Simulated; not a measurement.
## Hf (P6_3/mmc, 2 atoms in the cell): optical mode 2 B1g against strain, fitted and tested on a withheld row

System: Hf (P6_3/mmc, 2 atoms in the cell), 2 Hf in the cell. From the study “Hf (P6_3/mmc, 2 atoms in the cell): modes against uniaxial strain along c”.

Method: DFT PBEsol, scalar-relativistic, plane waves, PAW; PAW set soft_1. Settings shared by all rows: cutoff 420 eV, 15×15×8 k-mesh. These are harmonic frequencies at zero temperature: anharmonic shifts, linewidths and thermal expansion are left out. Spin-orbit coupling is left out, which can matter for the heavy elements here. The PAW files were made for PBE; the program adapts parts of them to the functional of the run, but their partial waves stay those of PBE, an approximation that was not tested in this session. Only the zone centre was solved, so an instability at another wavevector cannot show here.

Optical modes are counted from below at rest and tracked from member to member by their patterns, and modes that stay within 0.3 cm⁻¹ of each other stand once; labels, where given, are those at rest; the edges not held and the atoms are relaxed in each cell; all runs use 15×15×8 k points and Methfessel-Paxton smearing of 0.2 eV.

Computed values, one withheld:

```csv
strain (%),optical mode 2 B1g (cm⁻¹)
-4,144.59
-3,135.76
-2,125.96
-1,115.61
0,105.96
1,98.67
2,?
3,92.94
4,92.28
```

**Question.** What optical mode 2 B1g should the row at strain = 2 % hold? Fit a suitable law to the other rows.

**Law.** A mode that keeps its pattern shifts smoothly with strain, linearly at first; a cubic holds the slope and its change. In symbols, ω = c0 + c1 x + c2 x² + c3 x³, x in %, with optical mode 2 B1g in cm⁻¹.

**Fit.** Least squares on 8 rows gives c0 = 106.61, c1 = -8.3282, c2 = 0.77057 and c3 = 0.11446.

```csv
strain (%),computed,fit,computed − fit
-4,144.59,144.926,-0.336
-3,135.76,135.439,0.321
-2,125.96,125.433,0.527
-1,115.61,115.594,0.016
0,105.96,106.610,-0.650
1,98.67,99.167,-0.497
3,92.94,91.651,1.289
4,92.28,92.952,-0.672
```

At zero strain the mode shifts by -8.33 cm⁻¹, or -7.81 %, for each percent of strain.

**Prediction.** At strain = 2 % the law predicts 93.952 cm⁻¹. The computed value is 94.60 cm⁻¹, 0.648 above the prediction (0.7 % of it). The row lies between fitted rows, so this is an interpolation. The miss is about equal to the rms residual of the fit, 0.640.

Wall times in the study that this comes from, which may hold more runs than are used here (PBEsol, Hf, 2 atoms, k-mesh 15×15×8, cutoff 420 eV), all on 4 threads of Intel Xeon at 2.50GHz (Skylake/Cascade Lake), shared host:

| run | runs | wall time |
| --- | --- | --- |
| cell relaxation | 10 | 31 to 69 s each |
| DFPT phonons | 9 | 70 s to 1.7 min each |

[Logs are printed without paths, hosts, clocks, repeated set-up lines and the standing remarks that a program may print on its own settings, such as how far it seeks lower states.]

[Hosts, paths, dates, database ids (printed as entryN), source tags and the programs' standing remarks are cut or masked in the printed files.]
